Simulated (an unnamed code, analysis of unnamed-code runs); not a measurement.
**Preparing LaNbO4 (C2/c) as a host crystal**

Aim: the runs on the perfect crystal LaNbO4 (C2/c) that a defect calculation needs first.

Program: the unnamed code. Level of theory: plane-wave PAW DFT, LDA; relaxation of the host's cell and atoms, in the first sound run; inputs show where later runs differ. Results are calculated unless marked as measured.

Most raw output is cut from this account.

### 1. Starting point

Symmetry: C2/c, No. 15, monoclinic system. Conventional cell: a = 7.381 Å, b = 11.549 Å, c = 5.238 Å, α = 90.00°, β = 131.06°, γ = 90.00°. Nearest to La lie 8 O at 2.46 to 2.55 Å. Nearest to Nb lie 4 O at 1.87 to 1.94 Å. Nearest to O lie 2 Nb at 1.94 to 2.54 Å and 2 La at 2.49 to 2.55 Å. Nearest to O lie 1 Nb at 1.87 Å and 2 La at 2.46 to 2.52 Å. Farther neighbours and most contacts between anions are not listed.

### 2. Host cell relaxation

Cell and atoms are relaxed together, until forces and stress fall under their thresholds.

cell/input.yaml

```yaml
crystal:
  lattice:
    - [3.6903076, -5.7743674, 0.0]
    - [3.6903076, 5.7743674, 0.0]
    - [-3.4407208, 0.0, 3.9500906]
  atoms:
    - { symbol: La, position: [0.6294335, 0.3705665, 0.75] }
    - { symbol: La, position: [0.3705665, 0.6294335, 0.25] }
    - { symbol: Nb, position: [0.10453153, 0.89546847, 0.75] }
    - { symbol: Nb, position: [0.89546847, 0.10453153, 0.25] }
    - { symbol: O, position: [0.79365051, 0.7290684, 0.31249449] }
    - { symbol: O, position: [0.2709316, 0.20634949, 0.18750551] }
    - { symbol: O, position: [0.20634949, 0.2709316, 0.68750551] }
    - { symbol: O, position: [0.7290684, 0.79365051, 0.81249449] }
    - { symbol: O, position: [0.05493291, 0.64330766, 0.83925586] }
    - { symbol: O, position: [0.35669234, 0.94506709, 0.66074414] }
    - { symbol: O, position: [0.94506709, 0.35669234, 0.16074414] }
    - { symbol: O, position: [0.64330766, 0.05493291, 0.33925586] }
basis:
  ecutwfc: 420
  xc_grid: 2
hamiltonian:
  xc: lda
kpoints:
  mp_grid: { grid: [6, 6, 7] }
scf:
  occupations: { method: fixed }
  max_iter: 100
relax:
  f_tol: 0.005
  max_steps: 60
  cell: {}
output:
  forces: true
  stress: true
checkpoint:
  write: "../cell.run"
  compress: false
  write_wavefunctions: false
  write_every: 100000
```

Run with:

```sh
dft run input.yaml --threads 12 --pin off --max-ram 56524MiB --backend cuda --events-out ev --progress --plain --runs-dir out --max-vram 78GiB
```

The job ended after 14 s (1 × NVIDIA GB200 with 12 threads of Arm Neoverse V2, shared host; peak memory 1.1 GiB).

Step by step:

```csv
step,energy less that of the first step (eV),largest force component (eV/Å),pressure (GPa),volume (Å³)
1,0.0000,0.5338,-9.72,168.35
2,-0.0198,0.4628,10.36,149.91
3,-0.3191,0.0837,-1.30,160.33
4,-0.3379,0.0625,0.44,158.79
5,-0.3469,0.0561,0.50,158.58
6,-0.3546,0.0615,0.11,158.35
7,-0.3556,0.0397,0.01,158.57
8,-0.3556,0.0159,-0.02,158.60
9,-0.3557,0.0049,0.00,158.57
10,-0.3209,0.0049,-0.39,158.57
11,-0.3239,0.0283,0.10,158.08
12,-0.3239,0.0100,0.03,158.11
13,-0.3237,0.0066,-0.01,158.15
14,-0.3238,0.0005,0.00,158.14
15,-0.3216,0.0005,-0.02,158.14
```

The log counts 2 steps on a newly chosen plane-wave basis, not all of them marked here; energy and pressure can jump at such steps. Relaxation step 2 was tried and not accepted.

```csv
cell as run,before,after,change
a (Å),6.853,6.674,-2.6 %
b (Å),6.853,6.674,-2.6 %
c (Å),5.238,5.101,-2.6 %
α (°),110.71,110.05,-0.6 %
β (°),110.71,110.05,-0.6 %
γ (°),114.84,115.14,+0.3 %
volume (Å³/atom),14.03,13.18,-6.1 %
```

The atoms that moved most (Å, as changes of fractional coordinates times the final cell):

```csv
atom,dx,dy,dz,length
O8,0.082,-0.020,-0.040,0.094
O7,-0.082,-0.020,0.040,0.094
O6,-0.082,0.020,0.040,0.094
O5,0.082,0.020,-0.040,0.094
Nb4,0.000,-0.072,0.000,0.072
Nb3,0.000,0.072,0.000,0.072
La2,0.000,0.023,0.000,0.023
La1,0.000,-0.023,0.000,0.023
```

This step gave:

```
pressure : -0.01601 GPa
```

The relaxation ends with a largest force component of 5.2e-4 eV/Å and a pressure of -0.02 GPa.

### 3. Dielectric tensors of the host

The response to a uniform electric field gives the electronic dielectric tensor.

This step: plane-wave PAW DFPT, PBEsol; dielectric tensors, Born charges and zone-centre modes of the host (unnamed code).

eps/input.yaml

```yaml
crystal:
  lattice:
    - [3.5788291856, -5.633377549, 0.0346455447]
    - [3.5788291856, 5.633377549, 0.0346455447]
    - [-3.2996975586, 0.0, 3.8901080554]
  atoms:
    - { symbol: La, position: [0.6314510463, 0.3685489537, 0.75] }
    - { symbol: La, position: [0.3685489537, 0.6314510463, 0.25] }
    - { symbol: Nb, position: [0.098127479, 0.901872521, 0.75] }
    - { symbol: Nb, position: [0.901872521, 0.098127479, 0.25] }
    - { symbol: O, position: [0.7984659048, 0.7375092198, 0.3019889169] }
    - { symbol: O, position: [0.2624907802, 0.2015340952, 0.1980110831] }
    - { symbol: O, position: [0.2015340952, 0.2624907802, 0.6980110831] }
    - { symbol: O, position: [0.7375092198, 0.7984659048, 0.8019889169] }
    - { symbol: O, position: [0.0562577847, 0.6451409401, 0.8380138159] }
    - { symbol: O, position: [0.3548590599, 0.9437422153, 0.6619861841] }
    - { symbol: O, position: [0.9437422153, 0.3548590599, 0.1619861841] }
    - { symbol: O, position: [0.6451409401, 0.0562577847, 0.3380138159] }
basis:
  ecutwfc: 420
hamiltonian:
  xc: pbesol
kpoints:
  mp_grid: { grid: [5, 5, 6] }
scf:
  occupations: { method: fixed }
  max_iter: 100
phonons:
  method: dfpt
  dielectric: true
  rigid_motions: translations
```

Elapsed: 27 s, on 1 × NVIDIA GB200 with 12 threads; peak memory 4.1 GiB.

Electronic dielectric tensor:

```
 5.20  0.00 -0.27
 0.00  4.83  0.00
-0.27  0.00  5.00
```

Static dielectric tensor:

```
26.35  0.00 -8.57
 0.00 15.07  0.00
-8.57  0.00 22.95
```

The principal values of the electronic dielectric tensor are 4.81, 4.83 and 5.38. The principal values of the static dielectric tensor are 15.07, 15.92 and 33.38.

### 4. Primitive cell on a dense mesh

A dense mesh gives the host's converged energy, against which the supercell's sampling is tested.

This step: plane-wave PAW DFT, LDA; single point of the host's primitive cell on a dense mesh (unnamed code).

dense/input.yaml, as its differences from eps/input.yaml of step 3:

```diff
@@ -20,12 +20,9 @@
   ecutwfc: 420
+  xc_grid: 2
 hamiltonian:
-  xc: pbesol
+  xc: lda
 kpoints:
-  mp_grid: { grid: [5, 5, 6] }
+  mp_grid: { grid: [6, 6, 7] }
 scf:
-  occupations: { method: fixed }
-  max_iter: 100
-phonons:
-  method: dfpt
-  dielectric: true
-  rigid_motions: translations
+  occupations: { method: fermi_dirac, width: 0.01 }
+  max_iter: 80
```

Wall time 1.6 s (1 × NVIDIA GB200 with 12 threads); peak memory 1.1 GiB; 3 s of CPU time.

### 5. Self-consistent run

This step: plane-wave PAW DFT, LDA; single point of the defect-free supercell, a test of its k-points (unnamed code).

System of this step: LaNbO4 (C2/c). The cell holds 192 atoms: 32 La, 32 Nb and 128 O. Cell: a = 13.348 Å, b = 13.348 Å, c = 20.404 Å, α = 110.1°, β = 110.1°, γ = 115.1°.

pristine.sampling/input.yaml

```yaml
crystal:
  lattice:
    - [7.1576583711, -11.266755098, 0.0692910894]
    - [7.1576583711, 11.266755098, 0.0692910894]
    - [-13.1987902342, 0.0, 15.5604322216]
  atoms:
    - { symbol: La, position: [0.3157255232, 0.1842744768, 0.1875] }
    - { symbol: La, position: [0.1842744768, 0.3157255232, 0.0625] }
    - { symbol: Nb, position: [0.0490637395, 0.4509362605, 0.1875] }
    - { symbol: Nb, position: [0.4509362605, 0.0490637395, 0.0625] }
    - { symbol: O, position: [0.3992329524, 0.3687546099, 0.0754972292] }
    - { symbol: O, position: [0.1312453901, 0.1007670476, 0.0495027708] }
    - { symbol: O, position: [0.1007670476, 0.1312453901, 0.1745027708] }
    - { symbol: O, position: [0.3687546099, 0.3992329524, 0.2004972292] }
    - { symbol: O, position: [0.0281288924, 0.32257047, 0.209503454] }
    - { symbol: O, position: [0.17742953, 0.4718711076, 0.165496546] }
    - { symbol: O, position: [0.4718711076, 0.17742953, 0.040496546] }
    - { symbol: O, position: [0.32257047, 0.0281288924, 0.084503454] }
    - { symbol: La, position: [0.3157255232, 0.1842744768, 0.4375] }
    - { symbol: La, position: [0.1842744768, 0.3157255232, 0.3125] }
    - { symbol: Nb, position: [0.0490637395, 0.4509362605, 0.4375] }
    - { symbol: Nb, position: [0.4509362605, 0.0490637395, 0.3125] }
    - { symbol: O, position: [0.3992329524, 0.3687546099, 0.3254972292] }
    - { symbol: O, position: [0.1312453901, 0.1007670476, 0.2995027708] }
    - { symbol: O, position: [0.1007670476, 0.1312453901, 0.4245027708] }
    - { symbol: O, position: [0.3687546099, 0.3992329524, 0.4504972292] }
    - { symbol: O, position: [0.0281288924, 0.32257047, 0.459503454] }
    - { symbol: O, position: [0.17742953, 0.4718711076, 0.415496546] }
    - { symbol: O, position: [0.4718711076, 0.17742953, 0.290496546] }
    - { symbol: O, position: [0.32257047, 0.0281288924, 0.334503454] }
    - { symbol: La, position: [0.3157255232, 0.1842744768, 0.6875] }
    - { symbol: La, position: [0.1842744768, 0.3157255232, 0.5625] }
    - { symbol: Nb, position: [0.0490637395, 0.4509362605, 0.6875] }
    - { symbol: Nb, position: [0.4509362605, 0.0490637395, 0.5625] }
    - { symbol: O, position: [0.3992329524, 0.3687546099, 0.5754972292] }
    - { symbol: O, position: [0.1312453901, 0.1007670476, 0.5495027708] }
[... 156 atom lines left out ...]
    - { symbol: O, position: [0.6007670476, 0.6312453901, 0.9245027708] }
    - { symbol: O, position: [0.8687546099, 0.8992329524, 0.9504972292] }
    - { symbol: O, position: [0.5281288924, 0.8225704701, 0.959503454] }
    - { symbol: O, position: [0.6774295299, 0.9718711076, 0.915496546] }
    - { symbol: O, position: [0.9718711076, 0.6774295299, 0.790496546] }
    - { symbol: O, position: [0.8225704701, 0.5281288924, 0.834503454] }
basis:
  ecutwfc: 420
  xc_grid: 2
hamiltonian:
  xc: lda
kpoints:
  mp_grid: { grid: [1, 1, 1] }
scf:
  occupations: { method: fermi_dirac, width: 0.01 }
  max_iter: 80
```

It took 2.6 s on 1 × NVIDIA GB200 with 12 threads; peak memory 1.6 GiB; 4.7 s of CPU time.

This step gave:

| Item | Value |
| --- | --- |
| energy over dense mesh | 6.70e-4 eV/atom |

### 6. Defect free supercell relaxed from its symmetric sites

This cell, the one that will hold the defects, is built from the relaxed host. Its coarser k-points can move the atoms a little, so it is relaxed from the symmetric sites, as the reference for the test of stability.

This step: plane-wave PAW DFT, LDA; relaxation of the defect-free supercell from its symmetric sites (unnamed code).

pristine.symmetric/input.yaml, as its differences from pristine.sampling/input.yaml of step 5:

```diff
@@ -53 +53,12 @@
   max_iter: 80
+output:
+  forces: true
+relax:
+  f_tol: 0.01
+  max_steps: 60
+  escape_saddle: false
+checkpoint:
+  write: "../pristine.symmetric.run"
+  compress: false
+  write_wavefunctions: false
+  write_every: 100000
```

Wall time 3.6 s (1 × NVIDIA GB200 with 12 threads); peak memory 1.7 GiB; 8.4 s of CPU time.

Hardly anything moved in the relaxation; the energy changed by under 0.2 meV an atom.

### 7. Defect free supercell relaxed from displaced atoms

This step: plane-wave PAW DFT, LDA; relaxation of the defect-free supercell from random displacements, a test of the host's stability (unnamed code).

pristine.rattled/input.yaml, as its differences from pristine.symmetric/input.yaml of step 6:

```diff
@@ -57,6 +57,6 @@
   f_tol: 0.01
-  max_steps: 60
-  escape_saddle: false
+  max_steps: 120
+  random_displacement: { amplitude: 0.08, seed: 57 }
 checkpoint:
-  write: "../pristine.symmetric.run"
+  write: "../pristine.rattled.run"
   compress: false
```

The job ended after 7.4 s (1 × NVIDIA GB200 with 12 threads; peak memory 1.6 GiB; 21 s of CPU time).

The steps of the relaxation:

```csv
step,energy less that of the first step (eV),largest force component (eV/Å)
1,0.0000,4.3468
2,-7.5062,1.9293
3,-10.4684,0.2784
4,-10.5418,0.0219
5,-10.5427,0.0058
```

The relaxation ends 55 meV an atom lower than the displaced start, with a largest force component of 0.0058 eV/Å.

### 8. What came out

| Quantity | Value |
| --- | --- |
| primitive cell vectors, lengths | 6.674, 6.674, 5.101 Å |
| electronic dielectric constant | principal values (4.81, 4.83, 5.38) |
| static dielectric constant | principal values (15.07, 15.92, 33.38) |
| gap on the k-mesh of the response run (PBEsol) | 3.61 eV |
| supercell relaxed in its symmetry less the displaced and relaxed one | 0.000 eV |
| energy an atom at the zone centre alone less that on the dense mesh | 0.001 eV |

What this shows: Step 7: The energy fell by 10.543 eV from the randomly displaced start; the atoms end within 0.005 Å of the sites as typed, once the mean shift is taken out. The displaced cell ends within 0.01 eV of the symmetric one relaxed in its symmetry, so no lower structure shows in this supercell. The k-mesh can miss the band edges, so this gap is an upper bound at this level. All at zero temperature.

[Logs are printed without paths, hosts, clocks, repeated set-up lines and the standing remarks that a program may print on its own settings, such as how far it seeks lower states.]

[Hosts, paths, dates, database ids (printed as entryN), source tags and the programs' standing remarks are cut or masked in the printed files.]

[Runs of the host that timed out are not shown.]

[For some hosts the program warned that the k-mesh of the response run may be too coarse for force constants and the static dielectric constant; such warnings are not always shown.]
